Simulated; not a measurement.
# Polarisability and absorbance of two-dimensional InGaSeS (model structure), part 2 of 2

Wanted: the polarisability per area and the absorbance of a InGaSeS (model structure) sheet. The structure is a model built here, which may or may not match a known phase.

DFT, PBE, plane-wave PAW, default files, scalar-relativistic, independent-particle optical response without local fields.

So far: Starting point; Relaxation.

**3. Ground state and bands**

The self-consistent density comes first; it also tells whether there is a gap, which decides the occupations and the need for a Drude term.

This step: DFT, PBE, plane-wave PAW, default files, scalar-relativistic, ground state.

input.yaml reads:

```yaml
crystal:
  lattice:
    - [3.867651437, 0.0, 0.0]
    - [-1.9338257185, 3.3494843974, 0.0]
    - [0.0, 0.0, 33.588101584]
  atoms:
    - { symbol: In, position: [0.6666666667, 0.3333333333, 0.3488505019] }
    - { symbol: Se, position: [0.0, 0.0, 0.2354187809] }
    - { symbol: Ga, position: [0.6666666667, 0.3333333333, 0.269868678] }
    - { symbol: S, position: [0.0, 0.0, 0.3846721241] }
  periodic: [true, true, false]
kpoints:
  mp_grid: { grid: [8, 8, 1] }
  band_path:
    path:
      - [0.0, 0.0, 0.0]
      - [0.5, 0.0, 0.0]
      - [0.33333333, 0.33333333, 0.0]
      - [0.0, 0.0, 0.0]
    npoints: 20
scf:
  occupations: { method: fermi_dirac, width: 0.05 }
  n_extra_bands: 8
hamiltonian:
  xc: pbe
  pseudopotentials: { kind: paw }
output:
  forces: true
  stress: true
  populations: true
  write_bands: true
```

On the command line:

```bash
$ dft run input.yaml --threads 4 --pin off --max-ram 8192MiB --backend cpu --events-out ev --progress --plain --runs-dir out
```

Numbers of over 12 decimals in the logs are rounded to 6 here.

The log of the run:

```text
[...]
Crystal: 4 atoms, lattice volume = 435.122 Å³
Basis set: ecut = 420 eV, 8597 PW (Γ), exchange–correlation on 54×54×450 points (8 copies of the dense FFT grid, shifted against one another)
Bands: 32, of which v1, the nominal top of the filled ones, is band 24 counted from 1 (23 counted from 0)
Symmetry: 6 space group operations
[...]
k-points: 10 of 64 (time reversal used)
[...]
SCF iter   1: F=—  HF=-15754.229712 eV  |F-HF|=—  |Δ(HF+E_count)|=         —  Δρ=1.36e-3  dr2=1.20e-1  ethr=1.77e-3  ⟨swp⟩=11.0  Hψ=2030  notcnv=0  defer=9
[...]
SCF iter   9: F=-15754.217645 eV  HF=-15754.217645 eV  |F-HF|=1.67e-8  |Δ(HF+E_count)|=   1.03e-7  Δρ=1.68e-6  dr2=2.88e-8  ethr=2.08e-10  ⟨swp⟩=18.8  Hψ=1975  notcnv=0
SCF 1 converged in 9 iterations: F = -15754.217645 eV  dr2 = 2.88e-8
[...]
NSCF: frozen V_eff on 61 k-points
SCF converged after 9 iterations
Free energy (F): -15754.217645 eV
[...]
Internal energy: -15754.217645 eV  (E = F + TS)
E sigma→0 (E₀):  -15754.217645 eV
Entropy (-TS):   -0.000000 eV (-0.000 meV/atom)
Fermi energy:    -5.211085 eV
[...]
--- Forces (eV/Å), atoms counted from 1 ---
  atom   1  In     0.00000000     0.00000000     0.00376166
  atom   2  Se     0.00000000    -0.00000000     0.00557206
  atom   3  Ga     0.00000000     0.00000000    -0.00656226
  atom   4  S      0.00000000    -0.00000000    -0.00273715
  max |Σ_I F_I| component: 3.43e-5 eV/Å
--- 2D stress c σ (N/m, compression-positive) ---
       -0.048497       0.000000       0.000000
        0.000000      -0.048497       0.000000
        0.000000       0.000000       0.000000
  P = ½ c Tr σ = -0.0485 N/m
--- Band table (eV; the first three rows and the last of 10) ---
  k-point 0: bands = [... 20 lower, -6.8524, -6.7120, -6.7120, -6.1779, -4.4485, -3.1003, -1.1654, -1.1654, ... 4 higher]
  k-point 1: bands = [... 20 lower, -7.4817, -7.0309, -6.9081, -6.0937, -3.7240, -2.4981, -1.6805, -0.9287, ... 4 higher]
  k-point 2: bands = [... 20 lower, -8.0269, -7.4391, -7.2900, -6.1904, -3.5028, -2.8499, -1.1655, -0.9269, ... 4 higher]
  k-point 9: bands = [... 20 lower, -9.0216, -8.1153, -7.5190, -7.2053, -3.3233, -2.8742, -1.6542, -0.6702, ... 4 higher]
  the weakly bound empty levels are not read free of the cell's end (no_gap_told)
--- Löwdin populations: 4 sites ---
  site symbol       q [e]
     0     In     12.6127
     1     Se     16.0440
     2     Ga     12.9587
     3      S      6.2567
  spilling = 0.002665 (of n_electrons = 48.000000)
```

Elapsed: 9.7 s, on 4 threads of Intel Xeon Platinum 8488C (Sapphire Rapids), shared host; peak memory 1.1 GiB.

The column dr2 measures how far the density is from self-consistency, as an energy; F and HF (Harris–Foulkes) agree once it is small.

This step gave:

- free energy: -15754.2176 eV
- Fermi energy: -5.211 eV
- gap by band count: 1.645 eV
- electrons: 48
- symmetry operations: 6
- gap on the path: 1.638 eV
- least direct gap on the path: 1.729 eV

There is a gap, 1.64 eV on the path, so no carriers' term is needed. The cell is left with forces up to 0.01 eV/Å after its relaxation.

The electronic bands at the labelled points (eV, zero at the Fermi level; v1 is the highest filled band, c1 the lowest empty one):

| point | v4 | v3 | v2 | v1 | c1 | c2 | c3 | c4 |
| --- | --- | --- | --- | --- | --- | --- | --- | --- |
| Γ | -1.64 | -1.50 | -1.50 | -0.97 | 0.76 | 2.11 | 4.05 | 4.05 |
| halfway | -2.82 | -2.23 | -2.08 | -0.98 | 1.71 | 2.36 | 4.05 | 4.28 |
| M | -2.73 | -2.54 | -2.52 | -1.91 | 1.32 | 1.64 | 3.45 | 3.87 |
| halfway | -3.38 | -3.01 | -2.37 | -1.92 | 1.93 | 2.08 | 3.72 | 4.19 |
| K | -3.98 | -2.79 | -2.28 | -2.08 | 1.81 | 2.41 | 3.55 | 4.50 |
| halfway | -2.82 | -2.73 | -2.54 | -1.03 | 2.15 | 2.77 | 3.60 | 4.41 |
| Γ | -1.64 | -1.50 | -1.50 | -0.97 | 0.76 | 2.11 | 4.05 | 4.05 |

**4. Spectrum**

The spectrum is a sum over vertical transitions between filled and empty bands at the fixed density, so many empty bands are needed.

This step: DFT, PBE, plane-wave PAW, default files, scalar-relativistic, independent-particle optical response without local fields.

input.yaml, the sections that differ from step 3:

```yaml
kpoints:
  mp_grid: { grid: [8, 8, 1] }
scf:
  occupations: { method: fixed }
output:
  optics:
    e_range: [0, 15]
    de: 0.05
    sigma: 0.05
    nscf_kmesh: { grid: [15, 15, 1] }
    bands: { spectra_wanted_up_to: 15 }
# crystal, hamiltonian: as in step 3
```

The log of the run:

```text
[...]
Crystal: 4 atoms, lattice volume = 435.122 Å³
Basis set: ecut = 420 eV, 8597 PW (Γ)
Bands: 29, of which v1, the nominal top of the filled ones, is band 24 counted from 1 (23 counted from 0)
Symmetry: 6 space group operations
[...]
k-points: 10 of 64 (time reversal used)
[...]
SCF iter   1: F=—  HF=-15754.229431 eV  |F-HF|=—  |Δ(HF+E_count)|=         —  Δρ=1.34e-3  dr2=1.18e-1  ethr=1.77e-3  ⟨swp⟩=6.9  Hψ=1291  notcnv=0  defer=30
[...]
SCF iter  13: F=-15754.217784 eV  HF=-15754.217784 eV  |F-HF|=6.91e-11  |Δ(HF+E_count)|=  5.82e-11  Δρ=2.72e-8  dr2=4.46e-12  ethr=1.00e-12  ⟨swp⟩=17.4  Hψ=1660  notcnv=0
SCF 1 converged in 13 iterations: F = -15754.217784 eV  dr2 = 4.46e-12
[...]
output.optics: what the bands over the 96 summed would add to eps1, eps2 and the energy-loss function is held between a lower and an upper bound (6 Lanczos steps). eps1, eps2 and their loss function (loss_summed_bands) are given on every row as the summed bands alone make them. Along an axis, on a row where the two bounds hold the loss function to about 1 % of the greater of itself and 0.5 % of |1/eps|, its cell (loss_completed) is given, with the completed eps1 and eps2 that it is formed of (a cell that is left empty reads nan in the table and null in the record). The two bounds hold it so along every axis on all 301 rows up to 15.000 eV. [rest of the remark cut]
SCF converged after 13 iterations
Free energy (F): -15754.217784 eV
[...]
Internal energy: -15754.217784 eV  (E = F + TS)
E sigma→0 (E₀):  -15754.217784 eV
Fermi energy:    -6.093723 eV
[...]
--- Band table (eV; the first three rows and the last of 10) ---
  k-point 0: bands = [... 20 lower, -6.8523, -6.7120, -6.7120, -6.1779, -4.4484, -3.1003, -1.1654, -1.1654, ... 1 higher]
  k-point 1: bands = [... 20 lower, -7.4817, -7.0308, -6.9081, -6.0937, -3.7239, -2.4981, -1.6804 (-1.6804°), -0.9287, ... 1 higher]
  k-point 2: bands = [... 20 lower, -8.0269, -7.4391, -7.2899, -6.1904, -3.5028, -2.8498, -1.1655 (-1.1655°), -0.9267, ... 1 higher]
  k-point 9: bands = [... 20 lower, -9.0215, -8.1153, -7.5190, -7.2053, -3.3232, -2.8742, -1.6542, -0.6702, ... 1 higher]
  ° read free of the cell's end (the report's vacuum.weakly_bound_levels)
```

It took 73 s on 4 threads; peak memory 1.7 GiB; 4.6 min of CPU time.

This step gave:

* static polarisability along x: 4.651 Å
* onset (0.5 % absorbance, or the direct gap if higher): 2.224 eV
* strongest absorbance peak: 4.653 eV
* peak absorbance: 29.53 %
* least direct gap on the mesh: 1.729 eV
* bands summed: 96
* spectra valid up to: 21.44 eV
* program's estimate of the k-sum error in Im epsilon: 0.05 %
* electrons in the f-sum: 20.58

The absorbance of the free sheet, E ∥ x or y has structure finer than the step of the table below, so its rows give means over 0.5 eV, whole bins alone (the curve runs from 0 to 15 eV). Peaks (eV: height): 3.85: 23.9, 4.65: 29.5, 6.40: 20.3, 6.65: 19.7.

The absorbance of the free sheet, E ∥ x or y by photon energy; means over each step:

| photon energy (eV) | absorbance of the free sheet, E ∥ x or y (%) |
| --- | --- |
| 1.5 | 5.5e-4 |
| 2.0 | 0.0663 |
| 2.5 | 3.06 |
| 3.0 | 4.86 |
| 3.5 | 8.75 |
| 4.0 | 20.5 |
| 4.5 | 23.6 |
| 5.0 | 17.9 |
| 5.5 | 16.0 |
| 6.0 | 13.5 |
| 6.5 | 18.1 |
| 7.0 | 15.8 |
| 7.5 | 11.7 |
| 8.0 | 9.25 |
| 8.5 | 7.56 |
| 9.0 | 6.82 |
| 9.5 | 7.47 |
| 10.0 | 7.37 |
| 10.5 | 5.66 |
| 11.0 | 4.69 |
| 11.5 | 4.34 |
| 12.0 | 3.55 |
| 12.5 | 2.75 |
| 13.0 | 2.65 |
| 13.5 | 2.67 |
| 14.0 | 2.82 |
| 14.5 | 3.08 |

The Im polarisability per area, E ∥ x or y has structure finer than the step of the table below, so its rows give means over 0.5 eV, whole bins alone (the curve runs from 0 to 15 eV). Peaks (eV: height): 3.85: 13.3, 4.65: 14.8, 6.40: 6.37.

Table of Im polarisability per area, E ∥ x or y by photon energy; means over each step:

| photon energy (eV) | Im polarisability per area, E ∥ x or y (Å) |
| --- | --- |
| 1.5 | 5.0e-4 |
| 2.0 | 0.0481 |
| 2.5 | 1.97 |
| 3.0 | 2.70 |
| 3.5 | 4.36 |
| 4.0 | 10.5 |
| 4.5 | 11.1 |
| 5.0 | 7.01 |
| 5.5 | 5.52 |
| 6.0 | 4.13 |
| 6.5 | 5.42 |
| 7.0 | 4.27 |
| 7.5 | 2.82 |
| 8.0 | 2.01 |
| 8.5 | 1.53 |
| 9.0 | 1.28 |
| 9.5 | 1.34 |
| 10.0 | 1.25 |
| 10.5 | 0.902 |
| 11.0 | 0.704 |
| 11.5 | 0.622 |
| 12.0 | 0.482 |
| 12.5 | 0.357 |
| 13.0 | 0.330 |
| 13.5 | 0.320 |
| 14.0 | 0.326 |
| 14.5 | 0.345 |

Re polarisability per area, E ∥ x or y against photon energy:

| photon energy (eV) | Re polarisability per area, E ∥ x or y (Å) |
| --- | --- |
| 0.0 | 4.65 |
| 0.5 | 4.71 |
| 1.0 | 4.92 |
| 1.5 | 5.35 |
| 2.0 | 6.27 |
| 2.5 | 7.11 |
| 3.0 | 6.89 |
| 3.5 | 8.69 |
| 4.0 | 4.62 |
| 4.5 | 2.97 |
| 5.0 | -2.62 |
| 5.5 | -1.04 |
| 6.0 | -0.182 |
| 6.5 | -2.29 |
| 7.0 | -2.72 |
| 7.5 | -2.92 |
| 8.0 | -2.16 |
| 8.5 | -2.42 |
| 9.0 | -1.81 |
| 9.5 | -1.31 |
| 10.0 | -1.65 |
| 10.5 | -1.61 |
| 11.0 | -1.34 |
| 11.5 | -1.24 |
| 12.0 | -1.13 |
| 12.5 | -0.980 |
| 13.0 | -0.870 |
| 13.5 | -0.710 |
| 14.0 | -0.643 |
| 14.5 | -0.709 |
| 15.0 | -0.638 |

**5. Static response with local fields**

A static field by perturbation theory: the induced potential is included, and the Born charges come with it.

This step: DFT, PBE, plane-wave PAW, default files, scalar-relativistic, static field response by perturbation theory with local fields.

input.yaml: that of step 4 with these lines changed.

```diff
@@ -18,8 +18,2 @@
   pseudopotentials: { kind: paw }
-output:
-  optics:
-    e_range: [0, 15]
-    de: 0.05
-    sigma: 0.05
-    nscf_kmesh: { grid: [15, 15, 1] }
-    bands: { spectra_wanted_up_to: 15 }
+dielectric: {}
```

The log of the run:

```text
[...]
Crystal: 4 atoms, lattice volume = 435.122 Å³
Basis set: ecut = 420 eV, 8597 PW (Γ), exchange–correlation on 54×54×450 points (8 copies of the dense FFT grid, shifted against one another)
Bands: 29, of which v1, the nominal top of the filled ones, is band 24 counted from 1 (23 counted from 0)
Symmetry: 6 space group operations
k-points: 21 of 64 (irreducible under 2 space group operations, time reversal used)
[...]
SCF iter   1: F=—  HF=-15754.229370 eV  |F-HF|=—  |Δ(HF+E_count)|=         —  Δρ=1.34e-3  dr2=1.17e-1  ethr=1.77e-3  ⟨swp⟩=6.9  Hψ=2694  notcnv=0  defer=63
[...]
SCF iter  11: F=-15754.217645 eV  HF=-15754.217645 eV  |F-HF|=7.77e-10  |Δ(HF+E_count)|=   4.58e-9  Δρ=1.32e-7  dr2=6.94e-11  ethr=1.00e-12  ⟨swp⟩=17.7  Hψ=3999  notcnv=0
SCF 1 converged in 11 iterations: F = -15754.217645 eV  dr2 = 6.94e-11
[...]
DFPT response loops at Γ: preconditioner auto → none (the input reference at scf.mixing.eps_inf says where Resta's filter doesn't serve); β = 0.50; Broyden in place of MSR1
── the response to a field inside a basis, on 10×10×1 k-points: an SCF that follows is theirs, and a resumed run solves both again ──
Bands: 25, of which v1, the nominal top of the filled ones, is band 24 counted from 1 (23 counted from 0)
k-points: 30
[...]
Eigensolver: Dense (30 Hₖ)
SCF iter   1: F=—  HF=-15754.200942 eV  |F-HF|=—  |Δ(HF+E_count)|=         —  Δρ=8.06e-5  dr2=1.25e-5  ethr=1.00e-1
[...]
SCF iter   5: F=-15754.200948 eV  HF=-15754.200948 eV  |F-HF|=3.87e-10  |Δ(HF+E_count)|=   2.15e-8  Δρ=1.59e-6  dr2=1.35e-8  ethr=5.80e-10
SCF 1 converged in 5 iterations: F = -15754.200948 eV  dr2 = 1.35e-8
[...]
SCF converged after 11 iterations
Free energy (F): -15754.217645 eV
[...]
Internal energy: -15754.217645 eV  (E = F + TS)
E sigma→0 (E₀):  -15754.217645 eV
Fermi energy:    -6.093779 eV
[...]
--- Band table (eV; the first three rows and the last of 21) ---
  k-point 0: bands = [... 20 lower, -6.8524, -6.7121, -6.7121, -6.1779, -4.4485, -3.1004, -1.1654, -1.1654, ... 1 higher]
  k-point 1: bands = [... 20 lower, -7.4817, -7.0309, -6.9082, -6.0938, -3.7240, -2.4981, -1.6805 (-1.6805°), -0.9287, ... 1 higher]
  k-point 2: bands = [... 20 lower, -8.0269, -7.4391, -7.2900, -6.1904, -3.5029, -2.8499, -1.1656 (-1.1656°), -0.9269, ... 1 higher]
  k-point 20: bands = [... 20 lower, -8.6913, -8.5036, -7.6431, -6.8163, -3.1186, -2.8019, -1.7300, -0.4865, ... 1 higher]
  ° read free of the cell's end (the report's vacuum.weakly_bound_levels)
--- Dielectric response (ions clamped): 3 representative field directions + reference, inside a basis on a mesh of 100 k-points (Σ response iterations 21) ---
  ε∞ (high-frequency dielectric tensor):
        2.595780     0.000000     0.000000
        0.000000     2.595780    -0.000000
        0.000000    -0.000000     1.202797
  α∞ (the layer's polarisability for a field applied outside it; Å, Gaussian; ε∞ is over the cell's 33.588 Å):
        4.265291     0.000000     0.000000
        0.000000     4.265291    -0.000000
        0.000000    -0.000000     0.542047
  Born effective charges Z* (e; rows j = field, columns β = displacement):
    site 0:
         2.46593    0.00000    0.00000
         0.00000    2.46593    0.00000
         0.00000   -0.00000    0.21143
    site 1:
        -2.34832    0.00000    0.00000
         0.00000   -2.34832    0.00000
        -0.00000    0.00000   -0.15428
    site 2:
         2.29742   -0.00000   -0.00000
         0.00000    2.29742    0.00000
        -0.00000    0.00000    0.14788
    site 3:
        -2.41503    0.00000   -0.00000
        -0.00000   -2.41503   -0.00000
        -0.00000   -0.00000   -0.20503
  Z* charge neutrality: 4.674e-3 e pre-enforcement
  solved inside a basis spanned on kpoints, on 10×10×1 k-points transformed towards the longest dipole: ε∞ is read to err by 9.6e-3, Z* by 1.9e-2 e (field_mesh: kpoints solves on kpoints); Z* is corrected for what the basis lacks
```

Elapsed: 60 s, on 4 threads; peak memory 2 GiB; 3.7 min of CPU time.

Numbers from this step:

* static polarisability along x: 4.265 Å

Polarisability per area with local fields (Å):

```
4.27 0.00 0.00
0.00 4.27 0.00
0.00 0.00 0.54
```

Diagonal elements. Born, by row:

| atom | Z*xx (e) | Z*yy (e) | Z*zz (e) |
| --- | --- | --- | --- |
| In1 | 2.466 | 2.466 | 0.211 |
| Se2 | -2.348 | -2.348 | -0.154 |
| Ga3 | 2.297 | 2.297 | 0.148 |
| S4 | -2.415 | -2.415 | -0.205 |

The principal values of the polarisability per area with local fields are 0.54, 4.27 and 4.27 Å.

**6. Results**

```yaml
gap_on_the_path: 1.64 eV
least_direct_gap_on_the_path: 1.73 eV
static_polarisability_along_x: 4.65 Å
onset_0p5_absorbance_or_the_direct_gap_if_higher: 2.22 eV
strongest_absorbance_peak: 4.65 eV
peak_absorbance: 29.5 %
static_polarisability_along_x_static_response_with_local_fields: 4.27 Å
```

What this shows: At this level (PBE, independent particles) the InGaSeS sheet has a static in-plane polarisability of 4.65 Å (4.27 Å with local fields) and absorbs 0.9 % of green light at normal incidence. The gap is indirect (1.64 eV), so absorption without phonons can begin only at the direct gap of 1.73 eV. The absorbance passes 0.5 % only at 2.22 eV, 0.49 eV above the least direct gap: the lowest transitions are weak or forbidden for this polarisation, or few states take part. In the base run the highest peak of the absorbance is 29.5 % of normally incident light, at 4.65 eV (E ∥ x, up to 15 eV). With local fields and the functional's kernel the static response is 4.27 against 4.65 for independent particles (-8 %). In the base spectrum excitons and phonon-assisted transitions are missing, and so are local fields; PBE gaps are as a rule too small, which pulls the onset down and the polarisability up. In the base run ε includes the program's bounded estimate of what the bands above those summed add. Spin-orbit coupling is left out although heavy atoms are present. In the base run the cell is 33.6 Å high, and the in-plane polarisability is (ε − 1) times that height over 4π; a run in another cell uses its own height. Besides steps told in other documents, this task had 2 steps that ran out of time; those not told in a step above aren't shown.

[Logs are printed without paths, hosts, clocks, repeated set-up lines and the standing remarks that a program may print on its own settings, such as how far it seeks lower states.]

[Hosts, paths, dates, database ids (printed as entryN), source tags and the programs' standing remarks are cut or masked in the printed files.]
